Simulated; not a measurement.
**Br_O in SnO2 (P4_2/mnm): charge-transition levels and formation energies**

Wanted: the transition levels of a substitutional impurity in SnO2 (P4_2/mnm), from a cell of 72 host atoms with 1 O taken out and 1 Br put in.

Main program and level: unnamed code; place-levels on r2SCAN runs: charge-transition levels and formation energies with image-charge correction and potential alignment at the atomic sites; PAW set soft_1.

The experiments to compare with:

“Study on the Photocatalytic Properties of Flower-Shaped SnO2” (2022, pmc:9565917) quotes from earlier work for SnO2, rutile (bulk crystal): band gap (experimental gap quoted from earlier work) 3.6 eV [literature value quoted in passing in the paper's theory part; sample, method and …].

This is a report of a sequence of runs, with most program output left out.

In doubt: warnings of the run leave room for a lower electronic state (in some of the runs), so energies may not be the lowest and differences between runs may mislead.

## Step 1: The starting structure

The cell holds 72 atoms: 24 Sn, 47 O and 1 Br. Cell: a = 9.516 Å, b = 9.516 Å, c = 9.602 Å, α = 90.0°, β = 90.0°, γ = 90.0°. It derives from SnO2 (space group P4_2/mnm). Nearest the centre at fractional (0.403, 0.597, 0.500): Br28 at 0.00 Å, Sn25 at 2.06 Å, Sn62 at 2.07 Å, Sn68 at 2.07 Å, O45 at 2.61 Å, O65 at 2.92 Å, O71 at 2.92 Å, O30 at 2.92 Å.

Coordinates:

The host's dielectric constants go in as inputs: (4.60, 4.60, 4.91) for the electrons alone, (13.48, 13.48, 10.42) with the ions, from a response run on this crystal (DFPT, PBEsol) at that run's own cell.

The cell's shortest repeat is 9.5 Å.

## Step 2: The runs of each charge state

A transition level is the Fermi level at which two charge states cost the same, so each charge needs its own total energy, at its own relaxed structure.

Random displacements of about 0.05 Å break the site symmetry at the start, so that the relaxation can reach a distorted minimum if there is one. Forces are taken at one point at (¼, ¼, ¼). The cell holds 1 electron more than the neutral one, with a uniform background that keeps it neutral on the whole.

The sampling was tested on the host first: at the k-points planned (1x1x1 shifted 0.25 0.25 0.25) its energy lies 0.000 eV an atom from the dense-mesh value, under the bound of 0.02 eV set for this test; that bounds the host's error, not the defect's.

One state's input; the others differ in charge, spin, start and seed, and in occupations where the table says so.

File qm1.relax/input.yaml:

```yaml
crystal:
  lattice:
    - [4.75775154, 0.0, 0.0]
    - [0.0, 4.75775154, 0.0]
    - [0.0, 0.0, 3.20068146]
  atoms:
    - { symbol: Sn, position: [0.5, 0.5, 0.5] }
    - { symbol: Sn, position: [0.0, 0.0, 0.0] }
    - { symbol: O, position: [0.19405723, 0.80594277, 0.5] }
    - { symbol: O, position: [0.80594277, 0.19405723, 0.5] }
    - { symbol: O, position: [0.30594277, 0.30594277, 0.0] }
    - { symbol: O, position: [0.69405723, 0.69405723, 0.0] }
  supercell: [2, 2, 3]
  defects: [{ substitution: { at: 27, symbol: Br } }]
total_charge: -1
basis:
  ecutwfc: 500
  xc_grid: 2
hamiltonian:
  xc: r2scan
  pseudopotentials: { kind: paw, paw: { folder: soft_1 } }
kpoints:
  mp_grid: { grid: [1, 1, 1], shift: [0.25, 0.25, 0.25] }
scf:
  occupations: { method: fixed }
  max_iter: 80
output:
  forces: true
  charged_corrections: { epsilon: [4.6, 4.6, 4.91], static_epsilon: [13.48, 13.48, 10.42] }
relax:
  f_tol: 0.02
  max_steps: 80
  random_displacement: { amplitude: 0.05, seed: 1745 }
checkpoint:
  write: "../qm1.relax.run"
  compress: false
  write_wavefunctions: true
  write_every: 100000
```

On the command line:

```sh
$ dft run input.yaml --threads 4 --pin off --max-ram 15073MiB --backend cpu --events-out ev --progress --plain --runs-dir out
```

Defect states can disperse in a cell of this size, so the energy is taken again at a 2×2×2 shifted mesh, on the relaxed structure.

The run of this state that the levels use, under r2SCAN:

File qm1.point/input.yaml:

```yaml
crystal:
  checkpoint: "../qm1.relax.run"
  host: checkpoint
total_charge: -1
basis:
  ecutwfc: 500
  xc_grid: 2
hamiltonian:
  xc: r2scan
  pseudopotentials: { kind: paw, paw: { folder: soft_1 } }
kpoints:
  mp_grid: { grid: [2, 2, 2], shift: [0.5, 0.5, 0.5] }
scf:
  occupations: { method: fermi_dirac, width: 0.01 }
  max_iter: 80
output:
  forces: true
  eigenvalues: true
  charged_corrections:
    epsilon: [4.6, 4.6, 4.91]
    static_epsilon: [13.48, 13.48, 10.42]
    defect_position: [0.402971, 0.597029, 0.5]
  eigenstates: { localisation: true }
  populations: true
  band_densities: [{ bands: [v1, v1] }, { bands: [c1, c1] }]
  write_density: true
  write_potential: true
  volumetric_format: npy
  elf: true
checkpoint:
  read: "../qm1.relax.run"
  write: "../qm1.point.run"
  compress: false
  write_wavefunctions: false
  write_every: 100000
```

Relaxations under r2SCAN at one point at (¼, ¼, ¼); times on 4 threads of Arm Neoverse V2, shared host:

```csv
charge,moment (μB),occupations,outcome,steps,largest displacement against the far atoms (Å),time
−1,0,fixed,converged,7,0.43,3.2 min
0,1,fixed,converged,10,0.43,9.4 min
+1,0,fixed,converged,7,0.44,3.1 min
```

Single points under r2SCAN at a 2×2×2 shifted mesh; times on 4 threads of Arm Neoverse V2, shared host:

```csv
charge,moment (μB),occupations,outcome,time
−1,0,fermi-dirac,converged,2.8 min
0,1,fermi-dirac,converged,5.8 min
+1,0,fermi-dirac,converged,2.3 min
```

Distances (Å) from Br28 to the nearest atoms after relaxation with r2SCAN:

```csv
charge,moment (μB),1.,2.,3.,4.,5.,6.
−1,0,Sn 2.42,Sn 2.49,Sn 2.49,O 2.81,O 2.83,O 2.83
0,1,Sn 2.42,Sn 2.48,Sn 2.49,O 2.81,O 2.81,O 2.82
+1,0,Sn 2.42,Sn 2.48,Sn 2.48,O 2.80,O 2.80,O 2.81
```

## Step 3: place-levels, r2SCAN

A charged cell interacts with its images and the background, and its potential has another zero than the host's. place-levels removes the first by a point-charge model, screened by the static dielectric constant since the ions have relaxed around the charge, and the second by comparing potentials at atoms far from the defect.

The host is a run of the defect-free crystal in the same cutoffs, grids and k-points, so that basis and sampling errors cancel in part in the differences. The host is run in a cell of 6 atoms on a matching mesh. Its band edges are searched through the zone by a band path, so the gap is smaller than, or equal to, that on the mesh. Chemical potentials are energies per atom of O (O2 molecule) and Br (solid Br2 (Cmce)), run with the same functional and cutoff.

File levels.point.yaml:

```yaml
host:
  run: host.point.run
states: [qm1.point.run, q0_M1.point.run, qp1.point.run]
geometry_from:
  qm1.point.run: qm1.relax.run
  q0_M1.point.run: q0_M1.relax.run
  qp1.point.run: qp1.relax.run
  host.point.run: host.relax.run
chemical_potentials:
  O:
    energy: -565.989614
    dataset: <sha256 of the dataset>
  Br:
    energy: -2792.869391
    dataset: "<sha256 of the dataset>"
epsilon: [4.6, 4.6, 4.91]
static_epsilon: [13.48, 13.48, 10.42]
vertical:
  - { from: qm1.point.run, to: qm1.point_neutral.run }
  - { from: qp1.point.run, to: qp1.point_neutral.run }
```

On the command line:

```sh
$ dft place-levels levels.point.yaml -- --threads 4 --pin off --max-ram 15073MiB
```

The job ended after 0.29 s (4 threads of Arm Neoverse V2, shared host).

Levels between the charges placed, in eV above the valence top:

```csv
,gap (eV),(+1/0),(0/−1)
r2SCAN,1.80,1.81,1.80
```

Corrections by state:

```csv
charge,moment (μB),image terms and alignment (eV),band filling (eV),ε used,"over the lowest of its charge, as the program ranks them, band filling apart (eV)"
+1,0.0,0.399,-,"principal values (10.42, 13.48, 13.48)",0.000
0,1.0,0.000,-0.874,-,0.000
−1,0.0,-0.217,-1.963,"principal values (10.42, 13.48, 13.48)",0.000
```

The charged structures listed were also run neutral, and place-levels reads from each pair, by the potential or the spins, how wide the charge is by which they differ; that can be the carrier of either run.

```csv
charge,rms radius (Å),spread where it is widest against the cell (Å),wide from (Å),reading
+1,6.8,4.06,1.65,wide
−1,6.8,4.07,1.65,wide
```

The neutral runs of these pairs need not share the spin of the lowest neutral state, and very wide values only mean spread over the cell.

From the program's caveats on the states, each cut to its opening words:

- charge +1, −1: it parts from the run at its places by a charge that spreads by about 4.1 Å along one vector (1.6 Å or more is wide), by its potential at epsilon [4.6, 4.6, [...]
- charge +1: its displacements don't fall off away from the defect: farther atoms stand 0.07 Å off the host's places
- charge 0 (1 μB): a band-filling correction moves a carrier to the host's band edge, which changes its energy by -0.874 eV
- charge 0 (1 μB): its displacements don't fall off away from the defect: farther atoms stand 0.073 Å off the host's places
- charge 0 (1 μB): flagged: stability check not made
- charge −1: a band-filling correction moves a carrier to the host's band edge, which changes its energy by -1.963 eV
- charge −1: its displacements don't fall off away from the defect: farther atoms stand 0.075 Å off the host's places

Formation energies (eV), elemental references (Δμ(O) = 0.00 eV, Δμ(Br) = 0.00 eV):

```csv
charge,Fermi level at the valence top,at the conduction bottom
+1,3.75,5.55
0,5.57,5.57
−1,7.36,5.57
```

## Step 4: Effect of the sampling

The relaxations' own energies give the levels at their sampling, for comparison.

File levels.relax_mesh.yaml:

```yaml
host:
  run: host.relax.run
states: [qm1.relax.run, q0_M1.relax.run, qp1.relax.run]
chemical_potentials:
  O:
    energy: -565.989614
    dataset: <sha256 of the dataset>
  Br:
    energy: -2792.869391
    dataset: "<sha256 of the dataset>"
```

On the command line:

```sh
$ dft place-levels levels.relax_mesh.yaml -- --threads 4 --pin off --max-ram 15073MiB
```

It took 0.1 s on 4 threads.

Levels between neighbouring charges, in eV above the valence top:

```csv
,gap (eV),(+1/0),(0/−1)
"one point at (¼, ¼, ¼)",1.80,1.81,1.80
a 2×2×2 shifted mesh,1.80,1.81,1.80
```

Going from one point at (¼, ¼, ¼) to a 2×2×2 shifted mesh moves formation energies against the elements by up to 0.00 eV; band-filling terms, which differ between samplings, are in these energies.

## Step 5: Results

| Item | Value |
| --- | --- |
| gap of the host | 1.80 eV (r2SCAN) |
| level (plus 1/0) | 1.81 eV above the valence top, past the conduction bottom, not a change between lowest states (2.69 eV above the valence top without the band-filling term) |
| level (0/minus 1) | 1.80 eV above the valence top, at the conduction bottom, not a change between lowest states (2.89 eV above the valence top without the band-filling term) |
| lowest of the charges placed, just above the valence top (0.02 eV) | +1 |
| lowest of the charges placed, just below the conduction bottom (0.02 eV) | +1 |
| lowest formation energy at mid-gap of the charges run, elemental references | 4.65 eV |

**Reading.** Of the charges placed (−1, 0 and +1), +1 is the lowest from 0.02 eV above the valence top to 0.02 eV below the conduction bottom, a gap of 1.80 eV. Charges above +1 were not placed, so these runs say nothing of levels that involve them. States placed: +1 at 0 μB; 0 at 1 μB; −1 at 0 μB. Other spin states or structures, where not listed, weren't placed. The program finds carriers beyond a band edge of the host and adds a band-filling term at charge −1 (-1.96 eV) and 0 (-0.87 eV); steps to such a charge show no bound level, and a defect level inside a band would be read the same way. Br is taken at its element; compounds, which aren't counted here, bound the chemical potentials and would shift these formation energies. Going from one point at (¼, ¼, ¼) to a 2×2×2 shifted mesh moves formation energies against the elements by up to 0.00 eV; band-filling terms, which differ between samplings, are in these energies. Limits: r2SCAN makes the gap too small and tends to spread out bound carriers; where a gas molecule sets a chemical potential or the host's formation energy, its binding is uncorrected; spin–orbit coupling, which can matter with heavy atoms, is left out.

Comparison with the measured values:

```
                             quantity  measured           r2SCAN
band gap (least gap of the host) (eV)       3.6  1.80 (-1.80 eV)
```

Measured values from pmc:9565917 (2022).

Verdict: The band gap is off by -1.80 eV. Local and semilocal functionals usually give gaps below the measured ones. Spin-orbit coupling, left out here, can change the gap with such heavy elements. Zero-point and thermal motion shift the measured gap.

[Logs are printed without paths, hosts, clocks, repeated set-up lines and the standing remarks that a program may print on its own settings, such as how far it seeks lower states.]

[Hosts, paths, dates, database ids (printed as entryN), source tags and the programs' standing remarks are cut or masked in the printed files.]

[Where a table of states has a column of steps, it counts the stored structures, which are thinned; the runs took as many ionic steps or more.]

[A defect's name tells the site on which it was built; relaxed atoms can leave that site.]

[For some hosts the program warned that the k-mesh of the response run may be too coarse for force constants and the static dielectric constant; such warnings are not shown here.]
